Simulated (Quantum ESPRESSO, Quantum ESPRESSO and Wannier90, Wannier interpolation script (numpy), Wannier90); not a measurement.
## MnRh: Hall response at cheaper and tighter settings

Cheaper and tighter settings are run for MnRh. Which results move, and what do they cost?

Program: Quantum ESPRESSO and Wannier90. Level of theory: PBE, plane waves, spinors with spin–orbit coupling; Wannier interpolation. Results are calculated unless marked as measured.

**1. Starting point**

The structure is cubic, space group Pm-3m (No. 221). Conventional cell: a = 3.044 Å, b = 3.044 Å, c = 3.044 Å, α = 90.00°, β = 90.00°, γ = 90.00°. Nearest to Mn lie 8 Rh at 2.64 Å. Nearest to Rh lie 8 Mn at 2.64 Å. Farther neighbours are not listed.

Coordinates:

```cif
data_structure
_symmetry_space_group_name_H-M 'P 1'
_symmetry_Int_Tables_number 1
_cell_length_a 3.0440
_cell_length_b 3.0440
_cell_length_c 3.0440
_cell_angle_alpha 90.000
_cell_angle_beta 90.000
_cell_angle_gamma 90.000
_cell_volume 28.21
loop_
_atom_site_label
_atom_site_type_symbol
_atom_site_fract_x
_atom_site_fract_y
_atom_site_fract_z
_atom_site_occupancy
Mn1 Mn 0.00000 0.00000 0.00000 1
Rh2 Rh 0.50000 0.50000 0.50000 1
```

The cell is taken from the Crystallography Open Database. 

**2. Self-consistent run, Quantum ESPRESSO**

Anomalous and spin Hall currents need spin–orbit coupling here, so the states are spinors from the start. The run fixes the density and the energy scale for the windows of the Wannier step. With the coupling on, the direction of the moments lowers the symmetry and decides which components may be finite.

Starting order: parallel moments, majority spin along (0.00, 0.00, 1.00).

File scf.in:

```
&control
  calculation = 'scf', prefix = 'w', outdir = './tmp', pseudo_dir = './pseudo'
/
&system
  ibrav = 0, nat = 2, ntyp = 2
  ecutwfc = 72
  occupations = 'smearing', smearing = 'fd', degauss = 0.003675
  nbnd = 55
  noncolin = .true., lspinorb = .true.
  starting_magnetization(1) = 0.350, angle1(1) = 0.0000, angle2(1) = 0.0000
/
&electrons
  conv_thr = 1e-09, mixing_beta = 0.4, mixing_mode = 'plain', electron_maxstep = 100
/
CELL_PARAMETERS angstrom
 3.04400000 0.00000000 0.00000000
 0.00000000 3.04400000 0.00000000
 0.00000000 0.00000000 3.04400000
ATOMIC_SPECIES
 Mn 1.0 Mn.upf
 Rh 1.0 Rh.upf
ATOMIC_POSITIONS crystal
 Mn 0.00000000 0.00000000 0.00000000
 Rh 0.50000000 0.50000000 0.50000000
K_POINTS automatic
 6 6 6 0 0 0
```

Command:

```console
OMP_NUM_THREADS=1 mpirun -n 4 pw.x -nk 4 -in scf.in > scf.out
```

Output:

```text
[excerpt: banner, timings and solver notes left out]
Program PWSCF v.7.5 starts
     bravais-lattice index     =            0
     lattice parameter (alat)  =       5.7523  a.u.
     unit-cell volume          =     190.3402 (a.u.)^3
     number of atoms/cell      =            2
     number of atomic types    =            2
     number of electrons       =        32.00
     number of Kohn-Sham states=           55
[...]
Called by *egterg:
     Called by h_psi:
                                        0.00s GPU  (     399 calls)
     General routines
     Parallel routines
=------------------------------------------------------------------------------=
   JOB DONE.
=------------------------------------------------------------------------------=
=------------------------------------------------------------------------------=
   JOB DONE.
=------------------------------------------------------------------------------=
[key lines of the parts left out:]
total magnetization       =     0.00     0.00     4.16 Bohr mag/cell
!    total energy              =    -452.38280317 Ry
the Fermi energy is    18.5090 ev
convergence has been achieved in  11 iterations
```

The job ended after 62 s (4 MPI ranks of Intel Xeon at 2.50GHz (Skylake/Cascade Lake), shared host; 4.1 min of CPU time).

This step gave:

- Fermi energy: 18.51 eV
- magnetization: 0, 0, 4.16 μB
- absolute magnetization: 4.25 μB

The run ends ferromagnetic, in the typed pattern.

**3. Non-self-consistent run**

This interface needs every point of a uniform mesh, without symmetry, and many empty states for the outer window.

File nscf.in:

```
&control
  calculation = 'nscf', prefix = 'w', outdir = './tmp', pseudo_dir = './pseudo', verbosity = 'low'
/
&system
  ibrav = 0, nat = 2, ntyp = 2
  ecutwfc = 72
  occupations = 'smearing', smearing = 'fd', degauss = 0.003675
  nbnd = 90
  noncolin = .true., lspinorb = .true.
  starting_magnetization(1) = 0.350, angle1(1) = 0.0000, angle2(1) = 0.0000
  nosym = .true., noinv = .true.
/
&electrons
  conv_thr = 1e-09, mixing_beta = 0.4, mixing_mode = 'plain', electron_maxstep = 100, diago_full_acc = .true.
/
CELL_PARAMETERS angstrom
 3.04400000 0.00000000 0.00000000
 0.00000000 3.04400000 0.00000000
 0.00000000 0.00000000 3.04400000
ATOMIC_SPECIES
 Mn 1.0 Mn.upf
 Rh 1.0 Rh.upf
ATOMIC_POSITIONS crystal
 Mn 0.00000000 0.00000000 0.00000000
 Rh 0.50000000 0.50000000 0.50000000
K_POINTS crystal
64
 0.0000000000 0.0000000000 0.0000000000 0.01562500
 0.0000000000 0.0000000000 0.2500000000 0.01562500
 0.0000000000 0.0000000000 0.5000000000 0.01562500
 ... (the rest of the uniform mesh)
```

Command:

```console
OMP_NUM_THREADS=1 mpirun -n 4 pw.x -nk 4 -in nscf.in > nscf.out
```

Output:

```text
[excerpt: banner, timings and solver notes left out]
[banner, memory and clock lines left out]
     bravais-lattice index     =            0
     lattice parameter (alat)  =       5.7523  a.u.
     unit-cell volume          =     190.3402 (a.u.)^3
     number of atoms/cell      =            2
     number of atomic types    =            2
     number of electrons       =        32.00
     number of Kohn-Sham states=           90
     kinetic-energy cutoff     =      72.0000  Ry
     charge density cutoff     =     288.0000  Ry
[...]
41.2342  41.2870  47.3662  47.5968  47.6342  48.2246  48.2552  48.2773
    49.2476  49.3845  49.9392  50.0752  50.4218  50.9493  52.4252  53.0075
    55.5583  55.5795  55.9862  56.0060  60.3765  60.4390  61.1120  61.1873
    62.6956  62.7304  63.4867  63.5049  64.0667  64.3810  65.3095  65.3829
    65.4691  66.1639
     the Fermi energy is    18.6149 ev
     (compare with:    18.5090 eV, computed in scf)
     XML data file, pseudopotentials, collected wavefunctions
                                        0.00s GPU  (     692 calls)
                                        0.00s GPU  (     692 calls)
```

Wall time 1.9 min (4 MPI ranks); 7.6 min of CPU time.

**4. Overlaps, projections and spin matrices**

Overlaps between neighbouring points give spreads and the position operator; the spin matrices serve the spin current.

File pw2wan.in:

```
&inputpp
  outdir = './tmp', prefix = 'w', seedname = 'w'
  write_mmn = .true., write_amn = .true., write_spn = .true., spn_formatted = .true.
/
```

Command:

```console
OMP_NUM_THREADS=1 mpirun -n 4 pw2wannier90.x -in pw2wan.in > pw2wannier90.out
```

Output:

```text
[excerpt: banner, timings and solver notes left out]
[banner, memory and clock lines left out]
     Reading nscf_save data
     ./tmp/w.save/
     IMPORTANT: XC functional enforced from input :
     Exchange-correlation= PBE
                           (   1   4   3   4   0   0   0)
     Any further DFT definition will be discarded
     Please, verify this is what you really want
     Reading collected, re-writing distributed wavefunctions
      Spin CASE ( non-collinear )
  Wannier mode is: standalone
  -----------------
  *** Reading nnkp
  -----------------
[...]
0.000000    0.000000    0.000000  1  1  1    1.000000
[... cut ...]
  *** Compute  A projections
  Number of local k points =       64
  AMN calculated
  ---------------
  *** Compute  M
  ---------------
  Number of local k points =       64
  MMN calculated
  ------------------
  *** Compute  Spin
  ------------------
  Number of local k points =       64
  SPIN calculated
  *** Orbital terms are not computed
  *** SHC terms are not computed
  ----------------
  *** Write bands
  ----------------
  *** Plot info is not printed
  *** Parity info is not printed
  ------------
  *** Stop pp
  ------------
     Internal routines:
     Internal routines:
```

Run time: 38 s. Hardware: 4 MPI ranks.

**5. Wannier90**

The subspace is chosen for smoothness across the zone with the frozen states kept; with no localisation steps the functions are the projections of the trial orbitals on that subspace.

File w.win:

```
num_wann = 36
num_bands = 74
exclude_bands = 1-16
dis_win_max = 62.67
dis_froz_max = 20.51
dis_num_iter = 100
dis_conv_tol = 1e-7
dis_mix_ratio = 0.8
num_iter = 0
conv_tol = 1e-6
conv_window = 4
num_print_cycles = 50
guiding_centres = true
spinors = true
spn_formatted = true
write_u_matrices = true
begin projections
f=0.000000,0.000000,0.000000:s;p;d
f=0.500000,0.500000,0.500000:s;p;d
end projections
begin unit_cell_cart
ang
 3.04400000 0.00000000 0.00000000
 0.00000000 3.04400000 0.00000000
 0.00000000 0.00000000 3.04400000
end unit_cell_cart
begin atoms_frac
Mn 0.00000000 0.00000000 0.00000000
Rh 0.50000000 0.50000000 0.50000000
end atoms_frac
mp_grid = 4 4 4
begin kpoints
 0.0000000000 0.0000000000 0.0000000000
 0.0000000000 0.0000000000 0.2500000000
 0.0000000000 0.0000000000 0.5000000000
 ... (the rest of the uniform mesh)
end kpoints
```

Command:

```console
OMP_NUM_THREADS=1 mpirun -n 4 wannier90.x w > wannier90.out
```

Output:

```text
[excerpt: banners, tables of k-points and intermediate centres left out]
                                    SYSTEM
                                    ------
                              Lattice Vectors (Ang)
                    a_1     3.044000   0.000000   0.000000
                    a_2     0.000000   3.044000   0.000000
                    a_3     0.000000   0.000000   3.044000
                   Unit Cell Volume:      28.20551  (Ang^3)
                        Reciprocal-Space Vectors (Ang^-1)
                    b_1     2.064121   0.000000   0.000000
[...]
 All done: wannier90 exiting
```

Read from the output:

| Item | Value |
| --- | --- |
| gauge-invariant spread | 24.17 Å² |
| diagonal spread | 2.79e-5 Å² |
| off-diagonal spread | 18.20 Å² |
| total spread | 42.37 Å² |

**6. Sums over the zone**

Now the model is summed over the zone. Several meshes show the convergence; the finer ones use the symmetry of the state to skip equivalent points.

A script takes Wannier90's subspace and gauge as they are, with no iterations of its own, and reads the exact spin matrices. Pairs of states closer than 0.02 eV are damped in the spin and orbital sums (the key broadening serves the optics alone). Meshes are rounded to multiples of the Wannier mesh, and the results are averaged over the point group, which imposes its zeros and equalities. Vectors are given as (σ_yz, σ_zx, σ_xy). The axis is that of the majority spin, which the programs print as a positive magnetization (up less down electrons); the magnetic moment of electrons points against their spin, so papers that count along it give the other sign.

File berry.in:

```
seed = w
model = wannier90
reduce_mesh = true
fermi_energy = 18.50902
temperature = 300
threads = 4
electrons = 16
moments = -0.000 0.000 3.518  -0.000 -0.000 0.579
meshes = 24 24 24  56 56 56  84 84 84
outer_window = 10.48 62.67
frozen_window = 10.48 20.51
broadening = 0.2
plane = -0.0 -0.5 -0.5  0 1 0  0 0 1
plane_points = 61
node_window = 0.2
node_mesh = 14
```

Command:

```console
python berry.py berry.in
```

Output:

```text
Wannier interpolation of Berry-phase quantities

 bands 74, functions 36, k-points 64 (4 4 4), neighbours 6
 states in the outer window: 64 to 73; frozen: 18 to 23
 subspace: Omega_I = 24.1728 A^2 [...]; least singular value of the projections 1.69e-01; [...]; share on the trial orbitals 0.9904
 total spread 42.3711 A^2
   n      centre (A)                     spread (A^2)
   1    0.0000    0.0000    0.0000     1.6748
   2    0.0000    0.0000    0.0000     1.7735
   3    0.0000    0.0000    0.0000     1.6542
   4    0.0000    0.0000    0.0000     1.7483
   5    0.0000    0.0000    0.0000     1.6542
   6    0.0000    0.0000    0.0000     1.7483
[...]
sums are averaged over 16 operations of the point group (8 with time reversal)
 Fermi level of the model for 16 electrons at 300 K: 18.4658 eV (-43 meV from the typed one)
 model ready after 31 s

 anomalous Hall conductivity at the Fermi level (S/cm)
   mesh            T = 0: yz          zx          xy    |  T: yz          zx          xy       seconds   points summed
   24   24   24          0.0         0.0      -361.8  |         0.0         0.0      -297.8      32.7     13824
   56   56   56          0.0         0.0      -751.6  |         0.0         0.0      -552.4      46.0     18432
   84   84   84          0.0         0.0      -423.9  |         0.0         0.0      -477.5     109.9     46464
 mesh 24 24 24: spin Hall z:xy x:yz y:zx     200.7     494.7     540.5; orbital    1958.7    1748.6    1847.3; Nernst   0.000   0.000   0.079
 mesh 56 56 56: spin Hall z:xy x:yz y:zx     338.2     504.3     487.4; orbital    1929.4    1840.2    1804.2; Nernst   0.000   0.000  -0.285
 mesh 84 84 84: spin Hall z:xy x:yz y:zx     324.0     526.9     499.5; orbital    1920.6    1799.8    1792.6; Nernst   0.000   0.000   0.116
 largest part removed by the averaging on the shifted mesh 24 24 24 (noise of model and mesh): ahc 53, shc 108, ohc 263

 at the Fermi level, T = 300 K: states below 16.000, density of states 1.548 /eV a cell
 anomalous Nernst conductivity yz zx xy (A/(m K)):     0.000     0.000     0.116
 plasma energies xx yy zz (eV):    5.760    5.760    5.742
 spin moment of the model (muB):    0.000    0.000    4.111
 orbital moment about the atoms (muB):   0.0000   0.0000   0.0387
 spin Hall conductivity ((hbar/e) S/cm); rows current, columns field
   x         0.0        0.0        0.0
             0.0        0.0      526.9
             0.0     -499.5        0.0
   y         0.0        0.0     -526.9
             0.0        0.0        0.0
           499.5        0.0        0.0
   z         0.0      324.0        0.0
          -324.0        0.0        0.0
             0.0        0.0        0.0
 orbital (atom-centred) Hall conductivity ((hbar/e) S/cm); rows current, columns field
   x         0.0        0.0        0.0
             0.0        0.0     1799.8
             0.0    -1792.6        0.0
   y         0.0        0.0    -1799.8
             0.0        0.0        0.0
          1792.6        0.0        0.0
   z         0.0     1920.6        0.0
         -1920.6        0.0        0.0
             0.0        0.0        0.0
[...]
curvature map on 61 x 61 points: largest |Omega| x y z (A^2)        0.0     1894.1     1176.7

 touching points of neighbouring bands within 0.2 eV: 13 found (27 s; the search isn't exhaustive)
    k (fractional)              lower band  E-EF (eV)  Chern number
   0.2489  -0.4985  -0.5000       15      -0.149 line or unresolved
  -0.4985   0.2489  -0.5000       15      -0.149 line or unresolved
   0.1545   0.1545  -0.3879       16      -0.175 line or unresolved
   0.1545  -0.1545  -0.3879       16      -0.175 line or unresolved
  -0.1545   0.1545  -0.3879       16      -0.175 line or unresolved
   0.1545  -0.1545   0.3879       16      -0.175 line or unresolved
  -0.1545   0.1545   0.3879       16      -0.175 line or unresolved
   0.2684  -0.4678   0.0000       16       0.148 line or unresolved
  -0.4678   0.2684   0.0000       16       0.148 line or unresolved
  -0.1545  -0.1545  -0.3879       16      -0.175 line or unresolved
  -0.2777  -0.4691   0.0000       16       0.179 line or unresolved
  -0.4691  -0.2777   0.0000       16       0.179 line or unresolved
  -0.1545  -0.1545   0.3879       16      -0.175 line or unresolved

 done after 254 s
```

Wall time 4.3 min (4 threads); peak memory 0.35 GiB.

The model could not be held against a path, so its sums are not taken as properties.

Numbers from this step:

| Property | Result |
| --- | --- |
| least singular value of the projections | 0.1692 |

**7. SCF on spinors, Quantum ESPRESSO**

The chain is run anew with the cutoff, the self-consistent mesh, the Wannier mesh and the top of the frozen window raised together, so their effects aren't told apart.

Starting order: parallel moments, majority spin along (0.00, 0.00, 1.00).

scf.in: that of step 2 with these lines changed.

```diff
@@ -5,3 +5,3 @@
   ibrav = 0, nat = 2, ntyp = 2
-  ecutwfc = 72
+  ecutwfc = 82
   occupations = 'smearing', smearing = 'fd', degauss = 0.003675
@@ -25,2 +25,2 @@
 K_POINTS automatic
- 6 6 6 0 0 0
+ 7 7 7 0 0 0
```

Command:

```console
OMP_NUM_THREADS=1 mpirun -n 4 pw.x -nk 4 -in scf.in > scf.out
```

Output:

```text
[excerpt: banner, timings and solver notes left out]
[banner, memory and clock lines left out]
     bravais-lattice index     =            0
     lattice parameter (alat)  =       5.7523  a.u.
     unit-cell volume          =     190.3402 (a.u.)^3
     number of atoms/cell      =            2
     number of atomic types    =            2
     number of electrons       =        32.00
[...]
xc contribution           =     -74.51700947 Ry
     ewald contribution        =    -324.62661960 Ry
     total magnetization       =     0.00    -0.00     4.07 Bohr mag/cell
     absolute magnetization    =     4.15 Bohr mag/cell
     convergence has been achieved in  12 iterations
     XML data file, charge density, pseudopotentials, collected wavefunctions
                                        0.00s GPU  (     446 calls)
                                        0.00s GPU  (     446 calls)
[key lines of the parts left out:]
!    total energy              =    -452.40064789 Ry
the Fermi energy is    18.3906 ev
```

Wall time 1.7 min (4 MPI ranks).

Read from the output:

| Quantity | Value |
| --- | --- |
| Fermi energy | 18.39 eV |
| magnetization | 0, 0, 4.07 μB |
| absolute magnetization | 4.15 μB |

The run ends ferromagnetic, in the typed pattern.

Against the run before, the free energy moves by -121 meV an atom.

**8. Wannier90**

Wannier90 is run for this member, with no localisation steps.

w.win: that of step 5 with these lines changed.

```diff
@@ -3,4 +3,4 @@
 exclude_bands = 1-16
-dis_win_max = 62.67
-dis_froz_max = 20.51
+dis_win_max = 64.64
+dis_froz_max = 21.39
 dis_num_iter = 100
@@ -30,7 +30,7 @@
 end atoms_frac
-mp_grid = 4 4 4
+mp_grid = 5 5 5
 begin kpoints
  0.0000000000 0.0000000000 0.0000000000
- 0.0000000000 0.0000000000 0.2500000000
- 0.0000000000 0.0000000000 0.5000000000
+ 0.0000000000 0.0000000000 0.2000000000
+ 0.0000000000 0.0000000000 0.4000000000
  ... (the rest of the uniform mesh)
```

Command:

```console
OMP_NUM_THREADS=1 mpirun -n 4 wannier90.x w > wannier90.out
```

Output:

```text
[excerpt: banners, tables of k-points and intermediate centres left out]
                                    SYSTEM
                                    ------
                              Lattice Vectors (Ang)
                    a_1     3.044000   0.000000   0.000000
                    a_2     0.000000   3.044000   0.000000
                    a_3     0.000000   0.000000   3.044000
                   Unit Cell Volume:      28.20551  (Ang^3)
                        Reciprocal-Space Vectors (Ang^-1)
                    b_1     2.064121   0.000000   0.000000
[...]
 All done: wannier90 exiting
```

This step gave:

```
gauge-invariant spread : 24.24 Å²
diagonal spread        : 2.08e-5 Å²
off-diagonal spread    : 18.39 Å²
total spread           : 42.63 Å²
```

[end of part 1 of 2]

[Logs and program files are shortened in this print: banners, set-up blocks, solver, clock and traceback lines can be left out without a mark of their own.]

[Logs are printed without paths, hosts, clocks, repeated set-up lines and the standing remarks that a program may print on its own settings, such as how far it seeks lower states.]

[Hosts, paths, dates, database ids (printed as entryN), source tags and the programs' standing remarks are cut or masked in the printed files.]

[Where a cell is said to come from a database of computed structures, the database is the Materials Project.]

[Lattice constants of own cells that a recipe calls measured were typed without a cited source.]
